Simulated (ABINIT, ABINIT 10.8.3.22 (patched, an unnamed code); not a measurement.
## CaS (Oldhamite): G0W0 on several meshes in ABINIT

Aim: the GW shift of CaS (Oldhamite) against the k mesh.

Calculated with ABINIT 10.8.3.22 (patched build); LDA and many-body steps on it, plane waves.

Most raw output is cut from this account.

The database entry behind the starting cell differs from later determinations by our own check (0.1 to 0.3 % short, probably kX units), so it need not match the best structure at ambient conditions.

## 1. Set-up

It takes space group Fm-3m (No. 225, cubic). The conventional cell has a = 5.686 Å, b = 5.686 Å, c = 5.686 Å, α = 90.00°, β = 90.00°, γ = 90.00°. Ca has 6 S at 2.84 Å nearest. Nearest to S lie 6 Ca at 2.84 Å. Farther neighbours and most contacts between anions are not listed.

The cell and positions come from the Crystallography Open Database and are kept as given unless a step says otherwise.

## 2. Empty states on the mesh, 4×4×4 mesh, 122 bands

This step: ABINIT 10.8.3.22 (patched build); DFT, LDA, plane waves, norm-conserving pseudopotentials.

The sums over transitions need many empty states on a uniform mesh; this step solves for them.

run.abi

```
acell 3*1.0 Angstrom
rprim 
  -0.000000000000 2.843000000000 2.843000000000
  2.843000000000 -0.000000000000 2.843000000000
  2.843000000000 2.843000000000 -0.000000000000
ntypat 2
znucl 20 16
natom 2
typat 1 2
xred 
  0.000000000000 0.000000000000 0.000000000000
  0.500000000000 0.500000000000 0.500000000000
pp_dirpath "pseudos"
pseudos "Ca.upf, S.upf"
ecut 30
ngkpt 4 4 4
nshiftk 1
shiftk 0 0 0
kptopt 1
chksymbreak 0
iscf -2
irdden 1
istwfk *1
nband 122
nbdbuf 10
tolwfr 1e-09
nstep 60
prtvol 0
indata_prefix "in"
outdata_prefix "out"
tmpdata_prefix "tmp"
```

Launch:

```bash
$ abinit run.abi > log
```

Run time: 47 s. Hardware: 1 MPI rank of Arm Neoverse V2, shared host; peak memory 0.1 GiB.

This step gave:

```yaml
gap: 2.141 eV
k_of_the_valence_top: 0, 0, 0
k_of_the_conduction_bottom: 0.5, 0.5, 0
least_direct_gap: 2.965 eV
k_points_computed: 8
lowest_point_of_the_top_converged_band_above_the_valence_top: 85.6002 eV
```

On this mesh the gap is 2.141 eV.

The density comes from a self-consistent run that is not shown.

## 3. Screening, 4×4×4 mesh, 50 bands, screening to 114.3 eV

The RPA dielectric matrix is built and inverted for each q.

This step: RPA screening on LDA, plane waves, norm-conserving pseudopotentials.

Changes to run.abi since step 2:

```diff
@@ -20,10 +20,11 @@
 chksymbreak 0
-iscf -2
-irdden 1
 istwfk *1
-nband 122
-nbdbuf 10
-tolwfr 1e-09
-nstep 60
-prtvol 0
+occopt 1
+irdwfk 1
+optdriver 3
+nband 50
+ecuteps 4.2
+inclvkb 2
+awtr 1
+symchi 1
 indata_prefix "in"
```

Launch:

```bash
$ abinit run.abi > log
```

Elapsed: 13 s, on 1 MPI rank; peak memory 0.19 GiB.

Numbers from this step:

```
ε∞ with local fields, on this mesh, along the program's q direction : 5.419
the same without local fields                                       : 6.323
plasma frequency                                                    : 21.91 eV
plane waves in the screening matrix                                 : 137
```

Local fields lower ε∞ by 14 %. On a Γ-centred mesh this coarse the value itself is usually too large, while a short band sum pulls it down.

## 4. 4×4×4

The self-energy is evaluated for the states that the input lists, and the levels follow from it, in one-shot runs by the linearised quasiparticle equation.

This step: G0W0 on LDA, plane waves, norm-conserving pseudopotentials.

Changes to run.abi since step 3:

```diff
@@ -23,8 +23,17 @@
 irdwfk 1
-optdriver 3
+optdriver 4
 nband 50
+gwcalctyp 0
+ecutsigx 30
+symsigma 1
+nkptgw 2
+kptgw 
+  0.0000000000 0.0000000000 0.0000000000
+  0.5000000000 0.5000000000 0.0000000000
+bdgw 
+  6 12
+  7 10
 ecuteps 4.2
-inclvkb 2
-awtr 1
-symchi 1
+irdscr 1
+ppmodel 1
 indata_prefix "in"
```

Launch:

```bash
$ abinit run.abi > log
```

Wall time 6.3 s (1 MPI rank); peak memory 0.2 GiB.

This step gave:

* G0W0 gap on the points computed: 4.146 eV
* starting gap on the mesh: 2.141 eV
* k of the valence top: 0, 0, 0
* k of the conduction bottom: 0.5, 0.5, 0
* Z at the valence top: 0.784
* Z at the conduction bottom: 0.818
* least direct G0W0 gap on the computed points: 5.05 eV

The gap on the mesh goes from 2.14 eV to 4.15 eV, a correction of +2.01 eV.

## 5. Empty states on the mesh, 6×6×6 mesh, 54 bands

This step: DFT, LDA, plane waves, norm-conserving pseudopotentials.

Changes to run.abi since step 4:

```diff
@@ -15,3 +15,3 @@
 ecut 30
-ngkpt 4 4 4
+ngkpt 6 6 6
 nshiftk 1
@@ -20,20 +20,10 @@
 chksymbreak 0
+iscf -2
+irdden 1
 istwfk *1
-occopt 1
-irdwfk 1
-optdriver 4
-nband 50
-gwcalctyp 0
-ecutsigx 30
-symsigma 1
-nkptgw 2
-kptgw 
-  0.0000000000 0.0000000000 0.0000000000
-  0.5000000000 0.5000000000 0.0000000000
-bdgw 
-  6 12
-  7 10
-ecuteps 4.2
-irdscr 1
-ppmodel 1
+nband 54
+nbdbuf 4
+tolwfr 1e-09
+nstep 60
+prtvol 0
 indata_prefix "in"
```

Launch:

```bash
$ abinit run.abi > log
```

The job ended after 34 s (1 MPI rank; peak memory 0.09 GiB).

This step gave:

| Quantity | Value |
| --- | --- |
| gap | 2.141 eV |
| k of the valence top | 0, 0, 0 |
| k of the conduction bottom | 0.5, 0.5, 0 |
| least direct gap | 2.965 eV |
| k points computed | 16 |
| lowest point of the top converged band, above the valence top | 42.60 eV |

On this mesh the gap is 2.141 eV.

## 6. Screening, 6×6×6 mesh, 50 bands, screening to 114.3 eV

This step: RPA screening on LDA, plane waves, norm-conserving pseudopotentials.

Changes to run.abi since step 5:

```diff
@@ -20,10 +20,11 @@
 chksymbreak 0
-iscf -2
-irdden 1
 istwfk *1
-nband 54
-nbdbuf 4
-tolwfr 1e-09
-nstep 60
-prtvol 0
+occopt 1
+irdwfk 1
+optdriver 3
+nband 50
+ecuteps 4.2
+inclvkb 2
+awtr 1
+symchi 1
 indata_prefix "in"
```

Launch:

```bash
$ abinit run.abi > log
```

It took 81 s on 1 MPI rank; peak memory 0.31 GiB.

This step gave:

* ε∞ with local fields, on this mesh, along the program's q direction: 5.008
* the same without local fields: 5.869
* plasma frequency: 21.91 eV
* plane waves in the screening matrix: 137

## 7. 6×6×6

This step: G0W0 on LDA, plane waves, norm-conserving pseudopotentials.

Changes to run.abi since step 6:

```diff
@@ -23,8 +23,17 @@
 irdwfk 1
-optdriver 3
+optdriver 4
 nband 50
+gwcalctyp 0
+ecutsigx 30
+symsigma 1
+nkptgw 2
+kptgw 
+  0.0000000000 0.0000000000 0.0000000000
+  0.5000000000 0.5000000000 0.0000000000
+bdgw 
+  6 12
+  7 10
 ecuteps 4.2
-inclvkb 2
-awtr 1
-symchi 1
+irdscr 1
+ppmodel 1
 indata_prefix "in"
```

Launch:

```bash
$ abinit run.abi > log
```

Run time: 12 s. Hardware: 1 MPI rank; peak memory 0.33 GiB.

This step gave:

```yaml
g0w0_gap_on_the_points_computed: 4.162 eV
starting_gap_on_the_mesh: 2.141 eV
k_of_the_valence_top: 0, 0, 0
k_of_the_conduction_bottom: 0.5, 0.5, 0
z_at_the_valence_top: 0.783
z_at_the_conduction_bottom: 0.819
least_direct_g0w0_gap_on_the_computed_points: 5.069 eV
```

Against G0W0 in ABINIT (4×4×4 mesh, 50 bands, screening to 114.3 eV, Godby-Needs plasmon pole), the gap moves by +0.016 eV.

## 8. Side by side

Times are wall times on 1 MPI rank of Arm Neoverse V2, shared host, good to a factor of about two. A run's time includes the screening step that it read.

```
  run   mesh  bands  screening cutoff (eV)  DFT gap (eV)  gap on the mesh (eV)  direct (eV)  ε∞ used  time
4×4×4  4×4×4     50                  114.3         2.141                 4.146        5.050     5.42  19 s
6×6×6  6×6×6     50                  114.3         2.141                 4.162        5.069     5.01  93 s
```

## 9. What came out

```yaml
4x4x4: 4.146 eV
6x6x6: 4.162 eV
known_limits: not at the basis limit; coarse k mesh
```

In words: 6×6×6: +0.016 eV against 4×4×4. Bands and cutoff are finite, so the gap is not at the basis limit. The miss can reach some tenths of an eV and take either sign; the mesh is an error of its own. In the G0W0 runs levels were corrected at 2 k points alone, so a gap called «on the mesh» is the least over those, and an edge elsewhere would be missed. The 4×4×4 mesh is coarse for this cell, which bears on the long-range parts of exchange and screening.

[Paths, hosts, dates, memory and timing lines, banners, echoed tables and standing remarks are left out of the program output.]

[Logs are printed without paths, hosts, clocks, repeated set-up lines and the standing remarks that a program may print on its own settings, such as how far it seeks lower states.]

[Runs of the session that timed out or met a known fault of the program may be left out.]

[Hosts, paths, dates, database ids (printed as entryN), source tags and the programs' standing remarks are cut or masked in the printed files.]

[G0W0 gaps are taken among the corrected bands and points alone; a level outside them can change the order at an edge.]

[Where the unnamed code stands beside ABINIT at settings called matched, ABINIT's density can come from a denser mesh and the files from another edition; pairs whose starting gaps differed by over 0.03 eV were left out, so agreement reads better than it is.]
